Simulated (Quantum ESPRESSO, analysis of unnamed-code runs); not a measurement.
## MgF2 (P4_2/mnm), nudged elastic band: V_F hop (2.8 Å) (q = 0) (Quantum ESPRESSO)

Aim: the barrier of one jump in MgF2 (P4_2/mnm) at charge 0: V_F hop (2.8 Å). The model is a cell of 72 host atoms with 1 F taken out; F is the atom that moves.

Calculated with Quantum ESPRESSO 7.5; Quantum ESPRESSO plane-wave DFT, PBEsol, GBRV 1.5 PBEsol potentials; nudged elastic band between two relaxed defect structures.

**1. Starting point**

The cell holds 71 atoms: 24 Mg and 47 F. Its edges and angles: a = 9.195 Å, b = 9.195 Å, c = 9.131 Å, α = 90.0°, β = 90.0°, γ = 90.0°. It derives from MgF2 (space group P4_2/mnm). Nearest the centre at fractional (0.526, 0.625, 0.583): Mg67 at 1.37 Å, F70 at 1.37 Å, F47 at 2.30 Å, Mg60 at 2.46 Å, F64 at 2.55 Å, F33 at 2.55 Å, Mg61 at 2.56 Å, F32 at 2.72 Å.

The cell's shortest repeat is 9.1 Å.

**2. Relaxation of the start point, charge 0**

The ends come first: from an unrelaxed start the top is counted from too high an energy, and the barrier comes out too low. Small random displacements break the symmetry of the ideal sites, so that the defect can distort if it gains by it. The cell holds an odd number of electrons, so the run is spin-polarised with the moment held at 1 μB.

pw.in

```
&CONTROL
  calculation = 'relax'
  prefix = 'pwscf'
  outdir = './tmp'
  pseudo_dir = './pseudo'
  tprnfor = .true.
  disk_io = 'low'
  nstep = 70
  forc_conv_thr = 0.00078
  etot_conv_thr = 0.0001
/
&SYSTEM
  ibrav = 0
  nat = 71
  ntyp = 2
  ecutwfc = 36
  ecutrho = 288
  nbnd = 289
  occupations = 'fixed'
  nspin = 2
  starting_magnetization(1) = 0.05
  starting_magnetization(2) = 0.0714
  tot_magnetization = 1
  nosym = .true.
/
&ELECTRONS
  conv_thr = 7d-08
  electron_maxstep = 100
  mixing_beta = 0.3
/
&IONS
  ion_dynamics = 'bfgs'
/
ATOMIC_SPECIES
Mg    24.3050 mg_pbesol_v1.4.uspp.F.UPF
F     18.9984 f_pbesol_v1.4.uspp.F.UPF
CELL_PARAMETERS angstrom
   9.1949209707    0.0000000000    0.0000000000
   0.0000000000    9.1949209707    0.0000000000
   0.0000000000    0.0000000000    9.1306547925
ATOMIC_POSITIONS crystal
Mg     0.2500098987    0.2524039264    0.1644452254
Mg    -0.0020633081   -0.0010533736   -0.0023136004
F      0.3486812712    0.3516038964   -0.0011317025
F      0.3991220454    0.1003865612    0.1680185953
F      0.1518231518    0.1482156957   -0.0001025864
F      0.0999787726    0.3986821414    0.1657156894
Mg     0.2478932736    0.2485710758    0.4979448271
Mg    -0.0005822716   -0.0031392002    0.3340099274
F      0.3487462135    0.3483027503    0.3300630260
F      0.3982755626    0.0982575996    0.5006736937
F      0.1487977924    0.1506260620    0.3316214191
F      0.0968516922    0.4036756742    0.4982985727
Mg     0.2498999071    0.2527219111    0.8315245279
Mg    -0.0021494728    0.0021256537    0.6679026536
F      0.3463611479    0.3486796196    0.6691048601
F      0.3986103124    0.1001246552    0.8335544119
F      0.1505195265    0.1543765735    0.6677873676
F      0.0956081658    0.4016384583    0.8347549710
Mg     0.2491344851    0.7531309586    0.1663595563
Mg     0.0012629979    0.5027229040   -0.0012879274
F      0.3498144929    0.8456461739    0.0008016089
F      0.3985556539    0.5971286816    0.1661839735
F      0.1529464554    0.6533551537   -0.0022102368
F      0.0973867565    0.9023980990    0.1637447873
Mg     0.2488749135    0.7497636802    0.5030749082
Mg     0.0026541529    0.4987402531    0.3319043564
F      0.3480344528    0.8516464817    0.3324555645
F      0.1493951074    0.6538489076    0.3325079508
F      0.0979750649    0.8982435273    0.4999665429
Mg     0.2489722928    0.7527017328    0.8348570856
Mg    -0.0001049997    0.5029067638    0.6651781834
F      0.3513973142    0.8485293093    0.6682599325
F      0.3995000754    0.5990692453    0.8307573487
F      0.1484995922    0.6510137735    0.6653502593
F      0.0987670201    0.9045083064    0.8321944557
Mg     0.7475213867    0.2508159663    0.1686389448
Mg     0.4992356317   -0.0008922971    0.0030651989
F      0.8500065635    0.3456360032   -0.0002243217
F      0.9015620009    0.0953777128    0.1674523620
F      0.6493205083    0.1538756176    0.0004831405
F      0.5990220979    0.3982916942    0.1660271626
Mg     0.7471958120    0.2484118708    0.5005128942
Mg     0.4975888966    0.0009589835    0.3313415467
F      0.8503378168    0.3465396851    0.3351929448
F      0.9016713098    0.0960176443    0.5020678518
F      0.6546581602    0.1513098907    0.3327206677
F      0.5981909583    0.3993028598    0.5024428105
Mg     0.7481599747    0.2498265002    0.8306256868
Mg     0.4989241310   -0.0021956938    0.6688420692
F      0.8480300254    0.3517655867    0.6667114209
F      0.8990715620    0.0974221612    0.8313960375
F      0.6515100952    0.1489077127    0.6646156451
F      0.5965878869    0.4003112097    0.8356968022
Mg     0.7483080790    0.7473430347    0.1675229213
Mg     0.5022571050    0.4976679099   -0.0003367994
F      0.8475180815    0.8456856788    0.0012012401
F      0.9013548781    0.5988522503    0.1633973199
F      0.6535175090    0.6490115008   -0.0006523160
F      0.5968376596    0.8995837188    0.1687373422
Mg     0.7471765056    0.7516240391    0.4998105349
Mg     0.4984385144    0.4982020121    0.3355792828
F      0.8456339965    0.8470840599    0.3335490534
F      0.9041746376    0.6001164286    0.5008903077
F      0.6504165688    0.6489070772    0.3350970192
F      0.6013671329    0.9010450105    0.5015940896
Mg     0.7517386176    0.7518492862    0.8353977303
Mg     0.4992619496    0.5024540893    0.6646331101
F      0.8506694156    0.8497622494    0.6688366378
F      0.9037656668    0.6003685880    0.8319158093
F      0.6488728807    0.6527056449    0.6651030704
F      0.5985220262    0.9029402806    0.8304074418
K_POINTS gamma
```

Run with:

```console
> OMP_NUM_THREADS=1 mpirun -n 4 pw.x -in pw.in > pw.out
```

The program printed:

```text
[shortened: banners, details of potentials and solvers, and blank lines are left out]
     gamma-point specific algorithms are used
     Message from routine setup:
     the system is metallic, specify occupations
     one sub-group per band group will be used
     scalapack distributed-memory algorithm (size of sub-group:  2*  2 procs)
     bravais-lattice index     =            0
     lattice parameter (alat)  =      17.3759  a.u.
     unit-cell volume          =    5209.4818 (a.u.)^3
     number of atoms/cell      =           71
     number of atomic types    =            2
     number of electrons       =       569.00 (up: 285.00, down: 284.00)
     number of Kohn-Sham states=          289
     kinetic-energy cutoff     =      36.0000  Ry
     charge density cutoff     =     288.0000  Ry
     scf convergence threshold =      7.0E-08
     mixing beta               =       0.3000
     number of iterations used =            8  plain     mixing
     energy convergence thresh.=      1.0E-04
     force convergence thresh. =      7.8E-04
     Exchange-correlation= SLA  PW   PSX  PSC
                           (   1   4  10   8   0   0   0)
     nstep                     =           70
     crystal axes: (cart. coord. in units of alat)
               a(1) = (   1.000000   0.000000   0.000000 )
               a(2) = (   0.000000   1.000000   0.000000 )
               a(3) = (   0.000000   0.000000   0.993011 )
     PseudoPot. # 1 for Mg read from file:
     mg_pbesol_v1.4.uspp.F.UPF
     Pseudo is Ultrasoft, Zval = 10.0
[...]
PseudoPot. # 2 for F  read from file:
     f_pbesol_v1.4.uspp.F.UPF
     Pseudo is Ultrasoft, Zval =  7.0
     atomic species   valence    mass     pseudopotential
     Mg               10.00    24.30500     Mg( 1.00)
     F                 7.00    18.99840     F ( 1.00)
     Starting magnetic structure
     atomic species   magnetization
     Mg              0.050
     F               0.071
     No symmetry found
     site n.     atom                  positions (alat units)
         1        Mg     tau(   1) = (   0.2500099   0.2524039   0.1632959  )
         2        Mg     tau(   2) = (  -0.0020633  -0.0010534  -0.0022974  )
         3        F      tau(   3) = (   0.3486813   0.3516039  -0.0011238  )
         4        F      tau(   4) = (   0.3991220   0.1003866   0.1668443  )
         5        F      tau(   5) = (   0.1518232   0.1482157  -0.0001019  )
         6        F      tau(   6) = (   0.0999788   0.3986821   0.1645575  )
         7        Mg     tau(   7) = (   0.2478933   0.2485711   0.4944645  )
         8        Mg     tau(   8) = (  -0.0005823  -0.0031392   0.3316754  )
[...]
number of k points=     1
                       cart. coord. in units 2pi/alat
        k(    1) = (   0.0000000   0.0000000   0.0000000), wk =   1.0000000
     Dense  grid:   214989 G-vectors     FFT dimensions: (  96,  96,  96)
     Smooth grid:    75957 G-vectors     FFT dimensions: (  72,  72,  72)
     Generating pointlists ...
     new r_m :   0.0861 (alat units)  1.4965 (a.u.) for type    1
     new r_m :   0.0861 (alat units)  1.4965 (a.u.) for type    2
     starting charge     561.7945, renormalised to     569.0000
     Self-consistent Calculation
     iteration #  1     ecut=    36.00 Ry     beta= 0.30
     total energy              =   -5293.01598666 Ry
     estimated scf accuracy    <       5.20157305 Ry
     total magnetization       =     1.00 Bohr mag/cell
     absolute magnetization    =     4.04 Bohr mag/cell
     iteration #  2     ecut=    36.00 Ry     beta= 0.30
     total energy              =   -5293.44733425 Ry
     estimated scf accuracy    <       0.94701467 Ry
     total magnetization       =     1.00 Bohr mag/cell
[...]
[... 82 further cycles ...]
[...]
iteration #  5     ecut=    36.00 Ry     beta= 0.30
     total energy              =   -5293.61750027 Ry
     estimated scf accuracy    <          2.6E-09 Ry
     total magnetization       =     1.00 Bohr mag/cell
     absolute magnetization    =     1.02 Bohr mag/cell
     iteration #  6     ecut=    36.00 Ry     beta= 0.30
     Magnetic moment per site  (integrated on atomic sphere of radius R)
     atom   1 (R=0.086)  charge=  8.0162  magn=  0.0005
     atom   2 (R=0.086)  charge=  8.0159  magn=  0.0001
     atom   3 (R=0.086)  charge=  6.4020  magn=  0.0002
     atom   4 (R=0.086)  charge=  6.4015  magn=  0.0002
     atom   5 (R=0.086)  charge=  6.4027  magn=  0.0001
     atom   6 (R=0.086)  charge=  6.4021  magn=  0.0002
     atom   7 (R=0.086)  charge=  8.0154  magn=  0.0004
     atom   8 (R=0.086)  charge=  8.0157  magn=  0.0002
[...]
End of self-consistent calculation
 ------ SPIN UP ------------
          k = 0.0000 0.0000 0.0000 (  9503 PWs)   bands (ev):
   -68.3894 -68.3469 -68.3421 -68.2328 -68.1995 -68.1980 -68.1939 -68.1908
   -68.1906 -68.1904 -68.1903 -68.1900 -68.1894 -68.1894 -68.1891 -68.1885
   -68.1884 -68.1874 -68.1868 -68.1841 -68.1839 -68.1825 -68.1759 -68.1717
   -35.3731 -35.3698 -35.3653 -35.3502 -35.3412 -35.3291 -35.3170 -35.3114
   -35.3066 -35.2267 -35.2194 -35.2089 -35.2019 -35.1955 -35.1933 -35.1932
   -35.1929 -35.1928 -35.1913 -35.1911 -35.1899 -35.1897 -35.1895 -35.1889
   -35.1859 -35.1846 -35.1837 -35.1837 -35.1832 -35.1811 -35.1808 -35.1803
   -35.1763 -35.1761 -35.1752 -35.1744 -35.1743 -35.1737 -35.1727 -35.1724
[...]
11.4121
 ------ SPIN DOWN ----------
          k = 0.0000 0.0000 0.0000 (  9503 PWs)   bands (ev):
   -68.3681 -68.3256 -68.3210 -68.2318 -68.1990 -68.1975 -68.1935 -68.1906
   -68.1904 -68.1899 -68.1897 -68.1895 -68.1892 -68.1889 -68.1886 -68.1883
   -68.1879 -68.1870 -68.1862 -68.1839 -68.1833 -68.1823 -68.1756 -68.1709
   -35.3519 -35.3465 -35.3369 -35.3173 -35.3077 -35.3044 -35.2990 -35.2932
   -35.2886 -35.2258 -35.2183 -35.2072 -35.2013 -35.1950 -35.1931 -35.1928
   -35.1924 -35.1922 -35.1908 -35.1905 -35.1893 -35.1891 -35.1890 -35.1885
   -35.1854 -35.1842 -35.1834 -35.1830 -35.1826 -35.1805 -35.1803 -35.1798
   -35.1757 -35.1754 -35.1749 -35.1739 -35.1737 -35.1730 -35.1722 -35.1719
[...]
11.6592
     highest occupied, lowest unoccupied level (ev):     7.2743    8.5621
!    total energy              =   -5293.61750028 Ry
     estimated scf accuracy    <          3.8E-10 Ry
     The total energy is the sum of the following terms:
     one-electron contribution =   -3374.53982134 Ry
     hartree contribution      =    1872.47462242 Ry
     xc contribution           =    -838.30973156 Ry
     ewald contribution        =   -2953.24256979 Ry
     total magnetization       =     1.00 Bohr mag/cell
     absolute magnetization    =     1.02 Bohr mag/cell
     convergence has been achieved in   6 iterations
     Forces acting on atoms (cartesian axes, Ry/au):
     atom    1 type  1   force =    -0.00022871    0.00020915    0.00035554
     atom    2 type  1   force =    -0.00011336    0.00034659   -0.00023136
     atom    3 type  2   force =     0.00034891    0.00039898   -0.00004912
     atom    4 type  2   force =     0.00017560   -0.00046171   -0.00009852
     atom    5 type  2   force =     0.00033642   -0.00035145    0.00013166
     atom    6 type  2   force =     0.00009051   -0.00043750   -0.00009021
     atom    7 type  1   force =     0.00021796    0.00028567    0.00018109
     atom    8 type  1   force =     0.00002377    0.00019092   -0.00000016
[...]
Total force =     0.003503     Total SCF correction =     0.000087
     Energy error            =      3.4E-05 Ry
     Gradient error          =      8.2E-04 Ry/Bohr
     number of scf cycles    =  14
     number of bfgs steps    =  13
     energy             old  =   -5293.6174660753 Ry
     energy             new  =   -5293.6175002770 Ry
     CASE: energy            _new < energy            _old
     new trust radius        =       0.0030894626 bohr
     new conv_thr            =       0.0000000007 Ry
ATOMIC_POSITIONS (crystal)
Mg               0.2488832623        0.2496459485        0.1662850147
Mg              -0.0003042700       -0.0006139231       -0.0001562642
F                0.3480016932        0.3477794222       -0.0001650349
F                0.4006370019        0.0984709114        0.1668384851
F                0.1501916530        0.1515274187       -0.0003163931
F                0.0977251429        0.4014641029        0.1663925344
Mg               0.2492778194        0.2501792784        0.4997314221
Mg              -0.0006124564       -0.0002496605        0.3334364038
[...]
Generating pointlists ...
     Self-consistent Calculation
     iteration #  1     ecut=    36.00 Ry     beta= 0.30
     total energy              =   -5293.61751858 Ry
     estimated scf accuracy    <       0.00000661 Ry
     total magnetization       =     1.00 Bohr mag/cell
     absolute magnetization    =     1.02 Bohr mag/cell
     iteration #  2     ecut=    36.00 Ry     beta= 0.30
     total energy              =   -5293.61751754 Ry
     estimated scf accuracy    <       0.00000238 Ry
     total magnetization       =     1.00 Bohr mag/cell
[...]
iteration #  5     ecut=    36.00 Ry     beta= 0.30
     total energy              =   -5293.61751790 Ry
     estimated scf accuracy    <          9.3E-10 Ry
     total magnetization       =     1.00 Bohr mag/cell
     absolute magnetization    =     1.02 Bohr mag/cell
     iteration #  6     ecut=    36.00 Ry     beta= 0.30
     Magnetic moment per site  (integrated on atomic sphere of radius R)
     atom   1 (R=0.086)  charge=  8.0161  magn=  0.0005
     atom   2 (R=0.086)  charge=  8.0158  magn=  0.0001
     atom   3 (R=0.086)  charge=  6.4018  magn=  0.0002
     atom   4 (R=0.086)  charge=  6.4016  magn=  0.0002
     atom   5 (R=0.086)  charge=  6.4026  magn=  0.0001
     atom   6 (R=0.086)  charge=  6.4021  magn=  0.0002
     atom   7 (R=0.086)  charge=  8.0155  magn=  0.0004
     atom   8 (R=0.086)  charge=  8.0158  magn=  0.0002
[...]
End of self-consistent calculation
 ------ SPIN UP ------------
          k = 0.0000 0.0000 0.0000 (  9503 PWs)   bands (ev):
   -68.3897 -68.3463 -68.3448 -68.2337 -68.2006 -68.1993 -68.1948 -68.1915
   -68.1913 -68.1911 -68.1894 -68.1892 -68.1890 -68.1881 -68.1880 -68.1876
   -68.1870 -68.1867 -68.1862 -68.1846 -68.1834 -68.1831 -68.1750 -68.1712
   -35.3733 -35.3701 -35.3656 -35.3507 -35.3426 -35.3298 -35.3185 -35.3109
   -35.3091 -35.2273 -35.2202 -35.2097 -35.2030 -35.1962 -35.1938 -35.1928
   -35.1920 -35.1919 -35.1913 -35.1909 -35.1905 -35.1902 -35.1895 -35.1876
   -35.1864 -35.1851 -35.1838 -35.1838 -35.1832 -35.1806 -35.1800 -35.1796
   -35.1772 -35.1771 -35.1743 -35.1741 -35.1739 -35.1733 -35.1727 -35.1723
[...]
11.4111
 ------ SPIN DOWN ----------
          k = 0.0000 0.0000 0.0000 (  9503 PWs)   bands (ev):
   -68.3684 -68.3250 -68.3236 -68.2326 -68.2000 -68.1988 -68.1943 -68.1912
   -68.1908 -68.1907 -68.1892 -68.1887 -68.1885 -68.1878 -68.1876 -68.1870
   -68.1865 -68.1863 -68.1860 -68.1840 -68.1831 -68.1828 -68.1747 -68.1703
   -35.3522 -35.3468 -35.3372 -35.3181 -35.3074 -35.3066 -35.3004 -35.2928
   -35.2911 -35.2264 -35.2191 -35.2080 -35.2024 -35.1958 -35.1930 -35.1925
   -35.1918 -35.1912 -35.1907 -35.1903 -35.1899 -35.1898 -35.1888 -35.1872
   -35.1859 -35.1845 -35.1835 -35.1831 -35.1827 -35.1798 -35.1795 -35.1794
   -35.1766 -35.1764 -35.1738 -35.1735 -35.1734 -35.1726 -35.1721 -35.1718
[...]
11.6590
     highest occupied, lowest unoccupied level (ev):     7.2734    8.5616
!    total energy              =   -5293.61751790 Ry
     estimated scf accuracy    <          1.6E-10 Ry
     The total energy is the sum of the following terms:
     one-electron contribution =   -3374.50553747 Ry
     hartree contribution      =    1872.45817012 Ry
     xc contribution           =    -838.30976273 Ry
     ewald contribution        =   -2953.26038782 Ry
     total magnetization       =     1.00 Bohr mag/cell
     absolute magnetization    =     1.02 Bohr mag/cell
     convergence has been achieved in   6 iterations
     Forces acting on atoms (cartesian axes, Ry/au):
     atom    1 type  1   force =    -0.00025458    0.00011262   -0.00004870
     atom    2 type  1   force =    -0.00004523    0.00037613    0.00005130
     atom    3 type  2   force =     0.00014250    0.00019380    0.00005149
     atom    4 type  2   force =     0.00011491   -0.00026072   -0.00010180
     atom    5 type  2   force =     0.00045179   -0.00028655    0.00015329
     atom    6 type  2   force =     0.00006612   -0.00030400    0.00001703
     atom    7 type  1   force =    -0.00027425    0.00019799    0.00010117
     atom    8 type  1   force =     0.00004940    0.00008737   -0.00004264
[...]
Total force =     0.002670     Total SCF correction =     0.000062
     Energy error            =      1.8E-05 Ry
     Gradient error          =      7.5E-04 Ry/Bohr
     bfgs converged in  15 scf cycles and  14 bfgs steps
     (criteria: energy <  1.0E-04 Ry, force <  7.8E-04 Ry/Bohr)
     End of BFGS Geometry Optimization
     Final energy             =   -5293.6175179026 Ry
Begin final coordinates
ATOMIC_POSITIONS (crystal)
Mg               0.2488832623        0.2496459485        0.1662850147
Mg              -0.0003042700       -0.0006139231       -0.0001562642
F                0.3480016932        0.3477794222       -0.0001650349
F                0.4006370019        0.0984709114        0.1668384851
F                0.1501916530        0.1515274187       -0.0003163931
F                0.0977251429        0.4014641029        0.1663925344
Mg               0.2492778194        0.2501792784        0.4997314221
Mg              -0.0006124564       -0.0002496605        0.3334364038
[...]
End final coordinates
   JOB DONE.
```

The job ended after 18 min (4 MPI ranks of Intel Xeon Platinum 8259CL at 2.50GHz (Skylake/Cascade Lake), shared host; peak memory 1.6 GiB; 70 min of CPU time).

Step by step:

| step | energy less that of the first step (eV) |
| --- | --- |
| 0 | 0.0000 |
| 1 | -0.1302 |
| 2 | -0.2208 |
| 3 | -0.2491 |
| 4 | -0.2566 |
| 5 | -0.2637 |
| 6 | -0.2703 |
| 7 | -0.2726 |
| 8 | -0.2748 |
| 9 | -0.2769 |
| 10 | -0.2779 |
| 11 | -0.2787 |
| 12 | -0.2793 |
| 13 | -0.2797 |
| 14 | -0.2800 |

The atoms that moved most (Å):

| atom | dx | dy | dz | length |
| --- | --- | --- | --- | --- |
| F47 | -0.025 | 0.040 | -0.022 | 0.052 |
| Mg61 | 0.008 | 0.014 | -0.039 | 0.042 |
| Mg67 | -0.001 | -0.022 | 0.036 | 0.042 |
| F33 | 0.014 | -0.006 | 0.038 | 0.041 |
| F46 | -0.039 | 0.010 | 0.005 | 0.041 |
| F27 | 0.009 | -0.038 | 0.011 | 0.040 |
| F28 | 0.024 | -0.030 | 0.009 | 0.040 |
| F44 | -0.028 | 0.022 | -0.017 | 0.039 |

Neighbours of F70 at the end:

| atom | distance (Å) |
| --- | --- |
| Mg67 | 1.968 |
| Mg60 | 1.990 |
| Mg66 | 1.992 |
| F68 | 2.564 |
| F47 | 2.788 |
| F71 | 2.799 |
| F33 | 2.801 |
| F69 | 2.803 |
| F53 | 2.805 |
| F63 | 2.805 |
| F65 | 2.805 |

This step gave:

```
total moment                                                                                      : 1.0000 μB
integral of the absolute spin density                                                             : 1.016 μB
highest filled level                                                                              : 7.273 eV
lowest empty level                                                                                : 8.562 eV
r.m.s. move of the farther half of the atoms                                                      : 0.004399 Å
largest move from the ideal geometry of this structure, a common shift of the far atoms taken out : 0.03133 Å
```

The relaxation gained 0.280 eV and ended with a largest force component of 0.019 eV/Å.

[end of part 1 of 3]

[Logs are printed without paths, hosts, clocks, repeated set-up lines and the standing remarks that a program may print on its own settings, such as how far it seeks lower states.]

[Hosts, paths, dates, database ids (printed as entryN), source tags and the programs' standing remarks are cut or masked in the printed files.]
